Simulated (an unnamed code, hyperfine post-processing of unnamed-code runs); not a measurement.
# Reading the 31P spectrum of Li2MnP2O7

Calculated values: DFT, PBEsol+U, plane-wave PAW, default files (PAW set soft_2), collinear spin, scalar-relativistic (unnamed code), contact and point-dipole shifts scaled to 340 K with Θ = 0 K (a pure Curie law); spin-only moments, above the ordering temperature.

```
Mn P O Li
1.0
     7.80434   -2.51485    0.00000
     7.80434    2.51485    0.00000
    -3.78447    0.00000    8.18895
Mn P O Li
2 4 14 4
Cartesian
  7.8043 0.0000 0.0000
  5.9121 0.0000 4.0945
  8.2284 1.8355 2.5700
  5.4881 1.8355 1.5245
  3.5958 -1.8355 5.6190
  6.3362 -1.8355 6.6644
  10.5466 -0.4016 5.0046
  -0.6146 -0.4016 7.2788
  6.9745 -1.1949 5.4192
  4.9660 2.4363 6.1417
  1.2776 0.4016 3.1843
  8.8667 1.1949 1.3248
  6.8582 -2.4363 2.0472
  4.8498 1.1949 2.7697
  12.4388 0.4016 0.9101
  7.7585 0.7558 3.5595
  5.8662 -0.7558 7.6540
  4.0658 -0.7558 4.6294
  5.9580 0.7558 0.5349
  2.9575 -1.1949 6.8642
  1.2340 -0.7218 7.7721
  8.6980 -0.7218 4.5114
  3.1262 0.7218 3.6776
  10.5902 0.7218 0.4169
```

31P MAS at 9.4 T (162.2 MHz), 62.5 kHz, 340 K; contact and dipolar shift alone, no orbital or quadrupolar part; lines under 1.5 % of the strongest are left out. Lines of the NMR spectrum (strongest = 100):

| position (ppm) | intensity |
| --- | --- |
| 6817.6 | 3.3 |
| 7203.0 | 20 |
| 7588.4 | 32 |
| 7973.9 | 100 |
| 8359.3 | 65 |
| 8744.7 | 7.7 |

**Question.** Which lines are isotropic ones rather than spinning sidebands, and which P atoms give them?

Sidebands are spaced by 385 ppm (the spinning rate over the resonance of 162.2 MHz). An isotropic line need not be the tallest: it is the area-weighted centre of its own family of sidebands, and the one that stays put when the rate is changed. Isotropic shifts: 7974 ppm for atom 3 and the 3 atoms equivalent to it (2 Mn through links of 123° (1) and 134° (1)), reduced anisotropy -913 ppm.

The run (unnamed code, SCF and fields at the nuclei, PBEsol+U, spin-polarised, Li2MnP2O7, 24 atoms, k-mesh 5×5×3, cutoff 420 eV) took 56 s on 4 threads of Arm Neoverse V2, shared host.

[Logs are printed without paths, hosts, clocks, repeated set-up lines and the standing remarks that a program may print on its own settings, such as how far it seeks lower states.]

[Hosts, paths, dates, database ids (printed as entryN), source tags and the programs' standing remarks are cut or masked in the printed files.]
